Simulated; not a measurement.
# Charge state +3 of H_N in GaN (P6_3mc), part 2 of 2

Aim: the structure, spin and electronic states of H_N in GaN (P6_3mc) with charge +3. The model is a cell of 72 host atoms with 1 N taken out and 1 H put in.

Plane-wave PAW DFT, r2SCAN and HSE06; relaxation and single points of a defect supercell at fixed charge in a uniform background.

So far: Starting point; Relaxation, r2SCAN.

### Step 3. Levels and charges at this geometry

Level of this step: plane-wave PAW DFT, r2SCAN; single point of a supercell at fixed charge in a uniform background; PAW set soft_1.

The relaxed structure is kept and the sampling changed to a 2×2×2 shifted mesh. This run also reports how far each state near the gap is spread, and the spin density at the nuclei.

The sampling is now a 2×2×2 shifted mesh.

Contents of qp3_M1.semi/input.yaml:

```yaml
crystal:
  checkpoint: "../qp3_M1.relax.run"
  host: checkpoint
total_charge: 3
basis:
  ecutwfc: 500
  xc_grid: 2
hamiltonian:
  xc: r2scan
  pseudopotentials: { kind: paw, paw: { folder: soft_1 } }
kpoints:
  mp_grid: { grid: [2, 2, 2], shift: [0.5, 0.5, 0.5] }
magnetization:
  spin_polarized: true
  initial_magnetization: 1
  spin_locking: { lock_magnetization: hard }
scf:
  occupations: { method: fixed }
  max_iter: 60
output:
  forces: true
  charged_corrections:
    epsilon: [5.83, 5.83, 6.02]
    static_epsilon: [10.1, 10.1, 11.19]
    defect_position: [0.555556, 0.444444, 0.437947]
  eigenvalues: true
  eigenstates: { localisation: true }
  efg: {}
checkpoint:
  read: "../qp3_M1.relax.run"
  write: "../qp3_M1.semi.run"
  compress: false
  write_wavefunctions: false
  write_every: 100000
```

Started as:

```
$ dft run input.yaml --threads 32 --pin off --max-ram 84787MiB --backend cuda --events-out ev --progress --plain --runs-dir out --max-vram 78GiB
```

Numbers of over 12 decimals in the logs are rounded to 6 here.

What it wrote:

```text
[...]
crystal.checkpoint: the structure is that of <dir>, a `relax` run, at its step 10: its result, under r2scan at a charge of 3 e; 72 atoms read, 0 with a starting moment; crystal.structure_sha256 for this input is
[...]
device memory: the entry about to start is reckoned to put 25.1 GiB on a device that reports 170.1 GiB free (of which the cap on the GPU budget leaves the run 78.0 GiB)
GPU FFT provider: cuFFT
GPU libraries: cuBLAS 13.8.1, cuFFT 12.4.0, cuSOLVER 12.3.2
GPU matrix products: emulated (plane waves: as basis.precision tells), large ones in fixed point in workspaces of 1.00 GiB
Crystal: 72 atoms, lattice volume = 818.845 Å³
Basis set: ecut = 500 eV, 20899 PW (Γ), exchange–correlation on 144×144×160 points (8 copies of the dense FFT grid, shifted against one another)
Bands: 393, of which v1, the nominal top of the filled ones, is band 321 counted from 1 (320 counted from 0)
Symmetry: 1 space group operations
[...]
k-points: 4 of 8 (time reversal used)
[...]
Stability of the state it starts from, as read at its close in the collinear treatment: not read, because the mixer in use, unlike msr1, does not test its closes by its own steps (another_mixer); its run was given moments
[...]
GPU buffer pool allocated for 414720 grid points (all kernels)
GPU transforms: local potential: pruned to the plane-wave sphere, on 72×72×75; band sums: pruned to the plane-wave sphere, on 72×72×80
[...]
SCF iter  10: F=-150008.877181 eV  HF=-150008.877181 eV  |Δ(HF+E_count)|=   5.99e-8  Δρ=2.17e-6 (↑2.17e-6 ↓2.16e-6)  dr2=8.68e-8  dr2_τ=5.50e-10  dr2_m=4.19e-10  M=1.000 μB ∫|m|=1.236 μB  Hψ=14543
SCF 1 converged in 10 iterations: F = -150008.877181 eV  dr2 = 8.68e-8
[...]
this state was not tested for a lower state beside it, because the mixer in use, unlike msr1, does not test its closes by its own steps (another_mixer; see scf.mixing.algorithm and scf.lower_state_search)
SCF converged after 10 iterations
Magnetization: 1.0000 μB (321.0000 up, 320.0000 down)
Absolute magnetization: 1.2370 μB (∫|ρ↑−ρ↓|, with the PAW one-centre terms)
[...]
Per-site moments (μB) at R_I (Å): [(0.000975325, 0.798881), (0.000478218, 0.799609), (0.00723338, 0.781408), [... 6 left out ...]
Free energy (F): -150008.877181 eV
[...]
Internal energy: -150008.877181 eV  (E = F + TS)
E sigma→0 (E₀):  -150008.877181 eV
Fermi energy:    9.135973 (↑ 9.157686, ↓ 9.114259) eV
[...]
--- Forces (eV/Å), atoms counted from 1 ---
  atom   1  Ga    -0.05502306     0.01266768    -0.06321242
  atom   2  Ga     0.00143123     0.00067444     0.01235558
  [... 4 atoms left out ...]
  [... 66 more lines of this table ...]
  max |Σ_I F_I| component: 1.02e-2 eV/Å
--- PAW observables at the nuclei: V_zz in 10²¹ V/m², potentials from the cell's mean, atoms counted from 1 ---
  [...]
F Makov-Payne    = n/a  (the rows are of the electrons' constant alone; dft place-levels tells what screens the charge)
[...]
--- Band table (eV; the first three rows and the last of 8) ---
[...]
```

Wall time 8.6 s (1 × NVIDIA GB200 with 32 threads of Arm Neoverse V2, shared host); peak memory 2.4 GiB.

The column dr2 measures how far the density is from self-consistency, as an energy; F and HF (Harris–Foulkes) agree once it is small.

Under r2SCAN at a 2×2×2 shifted mesh the largest force component on this structure is 0.13 eV/Å, so it isn't at rest in these settings.

States next to the filling edge at the first k-point, on the run's own zero (eigenstates.tsv). The participation number counts the atoms that a state is spread over, of 72; bands count from 0.

| spin | band | energy (eV) | occupation | participation | largest share on | share |
| --- | --- | --- | --- | --- | --- | --- |
| down | 314 | 8.592 | 1.00 | 38.5 | N39 | 0.06 |
| down | 315 | 8.654 | 1.00 | 34.8 | N72 | 0.06 |
| down | 316 | 8.737 | 1.00 | 42.1 | N47 | 0.05 |
| down | 317 | 8.760 | 1.00 | 39.2 | N63 | 0.05 |
| down | 318 | 8.803 | 1.00 | 38.3 | N12 | 0.04 |
| down | 319 | 8.993 | 1.00 | 41.8 | N51 | 0.04 |
| down | 320 | 9.084 | 0.00 | 38.7 | N23 | 0.05 |
| down | 321 | 12.407 | 0.00 | 12.6 | H35 | 0.17 |
| down | 322 | 12.702 | 0.00 | 12.0 | H35 | 0.19 |
| down | 323 | 12.841 | 0.00 | 11.0 | Ga33 | 0.21 |
| down | 324 | 13.505 | 0.00 | 58.8 | Ga58 | 0.04 |
| up | 315 | 8.588 | 1.00 | 40.5 | N72 | 0.05 |
| up | 316 | 8.670 | 1.00 | 42.6 | N47 | 0.05 |
| up | 317 | 8.690 | 1.00 | 39.2 | N63 | 0.05 |
| up | 318 | 8.774 | 1.00 | 37.1 | N12 | 0.05 |
| up | 319 | 8.958 | 1.00 | 41.8 | N51 | 0.04 |
| up | 320 | 9.001 | 1.00 | 40.7 | N23 | 0.05 |
| up | 321 | 12.396 | 0.00 | 12.7 | H35 | 0.17 |
| up | 322 | 12.692 | 0.00 | 12.1 | H35 | 0.19 |
| up | 323 | 12.828 | 0.00 | 11.2 | Ga33 | 0.21 |
| up | 324 | 13.479 | 0.00 | 58.1 | Ga58 | 0.04 |
| up | 325 | 14.118 | 0.00 | 54.3 | Ga26 | 0.04 |

The largest moments in the atoms' spheres: N23 0.05, N55 0.04, N7 0.04, N47 0.04, N71 0.04, N15 0.04 μB.

Contact couplings A = (2/3) μ0 ge μB gN μN ρs / (2S h), for each element's most abundant magnetic isotope:

| atom | isotope | distance from the centre (Å) | contact spin density (e/Å³) | A (MHz) |
| --- | --- | --- | --- | --- |
| Ga6 | 69Ga | 5.85 | -0.344 | -54.9 |
| Ga70 | 69Ga | 5.84 | -0.343 | -54.7 |
| Ga54 | 69Ga | 5.83 | -0.343 | -54.6 |
| Ga46 | 69Ga | 6.64 | -0.341 | -54.4 |
| Ga14 | 69Ga | 6.64 | -0.340 | -54.3 |
| Ga22 | 69Ga | 6.65 | -0.339 | -54.0 |
| Ga53 | 69Ga | 6.39 | -0.294 | -46.9 |
| Ga21 | 69Ga | 6.39 | -0.279 | -44.4 |
| Ga38 | 69Ga | 4.94 | -0.264 | -42.1 |
| Ga30 | 69Ga | 4.93 | -0.259 | -41.3 |

### Step 4. Geometry, HSE06

A change of functional changes the forces, most of all where a carrier localises, so the structure is relaxed again under HSE06.

The sampling is now one point at (¼, ¼, ¼).

Contents of qp3_M1.hrelax/input.yaml:

```yaml
crystal:
  checkpoint: "../qp3_M1.relax.run"
  host: checkpoint
total_charge: 3
basis:
  ecutwfc: 420
  xc_grid: 2
hamiltonian:
  xc: hse06
  pseudopotentials: { kind: paw, paw: { folder: soft_1 } }
kpoints:
  mp_grid: { grid: [1, 1, 1], shift: [0.25, 0.25, 0.25] }
magnetization:
  spin_polarized: true
  initial_magnetization: 1
  spin_locking: { lock_magnetization: hard }
scf:
  occupations: { method: fixed }
  max_iter: 60
output:
  forces: true
  charged_corrections:
    epsilon: [5.83, 5.83, 6.02]
    static_epsilon: [10.1, 10.1, 11.19]
    defect_position: [0.555556, 0.444444, 0.437947]
relax:
  f_tol: 0.03
  max_steps: 40
  escape_saddle: false
checkpoint:
  write: "../qp3_M1.hrelax.run"
  compress: false
  write_wavefunctions: true
  write_every: 100000
```

What it wrote:

```text
[...]
Warning: kpoints.mp_grid.shift: disabling space-group detection — at a shift other than 0 and half a step a hybrid functional's run that is held to the crystal's symmetry can end above its lowest state, and by default nothing tells of it, so the full k-mesh [...]
[...]
exact exchange: scf.exx.singularity resolves to wigner_seitz, which cuts the screened interaction at the faces of the exchange supercell's Wigner-Seitz cell, so that each pair interacts once, at the shortest of its separations (the periodic images that this [...]
[...]
davidson cushion auto → on  (no smearing: the cushion is to keep the highest requested band from converging to the state above it; pin scf.eigensolver.cushion to override)
[...]
Crystal: 72 atoms, lattice volume = 818.845 Å³
Basis set: ecut = 420 eV, 15995 PW (Γ), exchange–correlation on 128×128×144 points (8 copies of the dense FFT grid, shifted against one another)
[...]
Free energy (F): -149723.676969 eV
Frozen-core exchange: fock
[...]
Internal energy: -149723.676969 eV  (E = F + TS)
E sigma→0 (E₀):  -149723.676969 eV
Fermi energy:    8.398500 (↑ 8.362453, ↓ 8.398500) eV
[...]
--- Forces (eV/Å), atoms counted from 1 ---
  atom   1  Ga    -0.00523894     0.00286013    -0.00413348
  atom   2  Ga     0.00045389    -0.00250402    -0.00554339
  [... 4 atoms left out ...]
  [... 66 more lines of this table ...]
  max |Σ_I F_I| component: 1.07e-4 eV/Å
[...]
--- Band table (eV) ---
[...]
guard bands above this table: 36 of the run's 393 bands. The solve was not asked for them (output.publish_guard_bands: true or output.eigenvalues: true publishes all)
--- Relaxed structure (3 steps of the walk, 3 accepted, 0 SCFs on fresh bases) ---
  F+E_penalty+E_count = -149723.67696870 eV   max|allowed force component| = 1.923e-2 eV/Å
  atoms:
    - { symbol: Ga, position: [0.220506, 0.110279, 0.249204] }
    - { symbol: Ga, position: [0.108889, 0.221494, 0.500887] }
    [... 4 atoms left out ...]
  [... 66 more lines of this table ...]
[key lines of the parts left out:]
Magnetization: 1.0000 μB (321.0000 up, 320.0000 down)
```

It took 36 s on 1 × NVIDIA GB200 with 32 threads; peak memory 2.8 GiB; 2.5 min of CPU time.

Relaxation path:

| step | energy less that of the first step (eV) | largest force component (eV/Å) |
| --- | --- | --- |
| 1 | 0.0000 | 0.1053 |
| 2 | -0.0025 | 0.0341 |
| 3 | -0.0032 | 0.0192 |

The atoms that moved most (Å):

| atom | dx | dy | dz | length |
| --- | --- | --- | --- | --- |
| Ga26 | 0.000 | -0.010 | 0.003 | 0.010 |
| H35 | 0.008 | -0.003 | -0.003 | 0.009 |
| Ga33 | -0.001 | 0.001 | -0.008 | 0.008 |
| Ga34 | -0.006 | 0.003 | 0.002 | 0.007 |
| Ga58 | 0.006 | 0.004 | 0.002 | 0.007 |

The largest force component ends at 0.0192 eV/Å, within the tolerance of 0.03 eV/Å. The energy fell by 0.00 eV.

Neighbours of H35 at the end:

| atom | distance (Å) |
| --- | --- |
| Ga34 | 1.955 |
| Ga26 | 2.135 |
| Ga58 | 2.196 |
| Ga33 | 2.401 |
| N40 | 3.015 |
| N11 | 3.084 |
| N32 | 3.092 |
| N43 | 3.105 |
| Ga37 | 3.112 |
| N64 | 3.118 |
| N3 | 3.159 |

### Step 5. Levels and charges at this geometry

This run also reports how far each state near the gap is spread, and the spin density at the nuclei.

Contents of qp3_M1.hyb/input.yaml:

```yaml
crystal:
  checkpoint: "../qp3_M1.hrelax.run"
  host: checkpoint
total_charge: 3
basis:
  ecutwfc: 420
  xc_grid: 2
hamiltonian:
  xc: hse06
  pseudopotentials: { kind: paw, paw: { folder: soft_1 } }
kpoints:
  mp_grid: { grid: [1, 1, 1], shift: [0.25, 0.25, 0.25] }
magnetization:
  spin_polarized: true
  initial_magnetization: 1
  spin_locking: { lock_magnetization: hard }
scf:
  occupations: { method: fixed }
  max_iter: 60
output:
  forces: true
  charged_corrections:
    epsilon: [5.83, 5.83, 6.02]
    static_epsilon: [10.1, 10.1, 11.19]
    defect_position: [0.555556, 0.444444, 0.437947]
  eigenvalues: true
  eigenstates: { localisation: true }
  efg: {}
checkpoint:
  read: "../qp3_M1.hrelax.run"
  write: "../qp3_M1.hyb.run"
  compress: false
  write_wavefunctions: false
  write_every: 100000
```

What it wrote:

```text
[...]
Crystal: 72 atoms, lattice volume = 818.845 Å³
Basis set: ecut = 420 eV, 15995 PW (Γ), exchange–correlation on 128×128×144 points (8 copies of the dense FFT grid, shifted against one another)
Bands: 393, of which v1, the nominal top of the filled ones, is band 321 counted from 1 (320 counted from 0)
Symmetry: 1 space group operations
k-points: 1
[...]
SCF 1 converged in 2 iterations: F = -149723.676969 eV  dr2 = 1.53e-9
[...]
hybrid outer 1: dexx = +1.078e-9 eV, tail = 6.27e-9 eV
[...]
SCF 2 converged in 5 iterations: F = -149723.676969 eV  dr2 = 3.60e-10
[...]
hybrid outer 2: dexx = +3.385e-9 eV, tail = 7.87e-10 eV, first dr2_mag = 1.94e-9 eV (risen), Δε = 7.71e-6 eV (about 4.33e-6 eV left of the loop's levels), ΔF = 4.93e-5 eV/Å (tail 4.13e-4)
[...]
Magnetization: 1.0000 μB (321.0000 up, 320.0000 down)
Absolute magnetization: 1.3140 μB (∫|ρ↑−ρ↓|, with the PAW one-centre terms)
[...]
Per-site moments (μB) at R_I (Å): [(0.000902743, 0.799087), (0.000211603, 0.799426), (0.010173, 0.780052), [... 6 left out ...]
Free energy (F): -149723.676969 eV
Frozen-core exchange: fock
[...]
Internal energy: -149723.676969 eV  (E = F + TS)
E sigma→0 (E₀):  -149723.676969 eV
Fermi energy:    8.398498 (↑ 8.362453, ↓ 8.398498) eV
[...]
--- Forces (eV/Å), atoms counted from 1 ---
  atom   1  Ga    -0.00526542     0.00285764    -0.00414324
  atom   2  Ga     0.00043916    -0.00248554    -0.00553370
  [... 4 atoms left out ...]
  [... 66 more lines of this table ...]
  max |Σ_I F_I| component: 6.59e-5 eV/Å
[...]
--- Band table (eV) ---
[...]
```

Wall time 19 s (1 × NVIDIA GB200 with 32 threads); peak memory 2.7 GiB; 3.1 min of CPU time.

Under HSE06 at one point at (¼, ¼, ¼), the highest filled state is spin down, spread over 42 of 72 atoms, and the lowest empty one, 0.40 eV above it, is spin down, spread over 33 of 72 atoms.

The largest moments in the atoms' spheres: N23 0.07, N71 0.06, N7 0.06, N55 0.05, N47 0.05, N15 0.05 μB.

Contact couplings A = (2/3) μ0 ge μB gN μN ρs / (2S h), for each element's most abundant magnetic isotope:

| atom | isotope | distance from the centre (Å) | contact spin density (e/Å³) | A (MHz) |
| --- | --- | --- | --- | --- |
| Ga22 | 69Ga | 6.64 | -0.582 | -92.8 |
| Ga6 | 69Ga | 5.85 | -0.499 | -79.6 |
| Ga70 | 69Ga | 5.84 | -0.487 | -77.6 |
| Ga46 | 69Ga | 6.64 | -0.417 | -66.5 |
| Ga54 | 69Ga | 5.83 | -0.413 | -65.9 |

From the caveats of place-levels on the HSE06 run of this state at one point at (¼, ¼, ¼), each cut to its opening words:

- charge +3 (1 μB): how wide its charge is, is not read beside other atoms or cores, and a band state would take no correction
- charge +3 (1 μB): a band-filling correction moves a carrier to the host's band edge, which changes its energy by -0.719 eV
- charge +3 (1 μB): its alignment with the host at atomic sites is doubtful: the mean over the far sites moves by +0.0672 eV from their farther parts to their nearer, more than [...]
- charge +3 (1 μB): flagged: gap may close across zone
- charge +3 (1 μB): flagged: stability check not made

### Step 6. Outcome

```json
{
 "charge": "+3",
 "total moment": "1.00 μB, locked in the input",
 "energy gained in the first finished relaxation of this state as set up": "2.72 eV, from the randomly displaced start",
 "largest displacement from the ideal sites (HSE06)": "0.31 Å, counted against the far atoms",
 "neighbours of H35 (HSE06)": "Ga 1.96, Ga 2.14, Ga 2.20, Ga 2.40, N 3.01, N 3.08, N 3.09, N 3.10, Ga 3.11, N 3.12 Å",
 "move of H35 off its site": "0.16 Å",
 "states at the filling edge (r2SCAN, 2×2×2 shifted mesh)": "highest filled above lowest empty",
 "largest moment in an atom's sphere (r2SCAN, 2×2×2 shifted mesh)": "0.05 μB on N23, 7.6 Å from the centre",
 "highest filled state at the first k-point (HSE06, one point at (¼, ¼, ¼))": "spin down, spread over 42 of 72 atoms",
 "lowest empty state at the first k-point (HSE06, one point at (¼, ¼, ¼))": "0.40 eV above it, spin down, spread over 33 of 72 atoms",
 "largest moment in an atom's sphere (HSE06, one point at (¼, ¼, ¼))": "0.07 μB on N23, 7.6 Å from the centre"
}
```

At charge +3 the cell relaxes by 2.72 eV from its start (a figure that depends in part on that start) in its first finished relaxation; after the last one (HSE06) atoms stand up to 0.31 Å from the ideal sites; at the first k-point (HSE06, one point at (¼, ¼, ¼)) the highest filled state is spread over 42 of 72 atoms and the lowest empty one lies 0.40 eV above it. place-levels (HSE06) holds charge +3 at 1 μB, and puts (+3/+2) at -0.04 eV (with band filling) above the valence top, with a gap of 3.20 eV. The energy fell by 2.718 eV from the randomly displaced start; against the sites as typed, Ga33 ends farthest off, by 0.31 Å, once the mean shift is taken out. Under r2SCAN at a 2×2×2 shifted mesh the largest force component on this structure is 0.13 eV/Å, so it isn't at rest in these settings. Under r2SCAN at a 2×2×2 shifted mesh, the highest filled level lies above the lowest empty one, over k-points or spin channels, which fixed occupations don't describe. Under r2SCAN at a 2×2×2 shifted mesh, the place-levels run that reads this state adds a band-filling term of -0.80 eV, which it does where it finds carriers beyond a band edge of the host. Under r2SCAN the spin or a carrier reads as spread out; as far as it is, those hyperfine couplings shrink as the cell grows and aren't those of a centre alone. Under HSE06, first to last step the energy falls by 0.003 eV; the largest move, 0.010 Å, is that of Ga26. Under HSE06 at one point at (¼, ¼, ¼), the place-levels run that reads this state adds a band-filling term of -0.72 eV, which it does where it finds carriers beyond a band edge of the host. Keep in mind (HSE06 results): one k-point off the zone centre stands for the whole zone.

[Logs are printed without paths, hosts, clocks, repeated set-up lines and the standing remarks that a program may print on its own settings, such as how far it seeks lower states.]

[Hosts, paths, dates, database ids (printed as entryN), source tags and the programs' standing remarks are cut or masked in the printed files.]

[A defect's name tells the site on which it was built; relaxed atoms can leave that site.]

[For some hosts the program warned that the k-mesh of the response run may be too coarse for force constants and the static dielectric constant; such warnings are not shown here.]
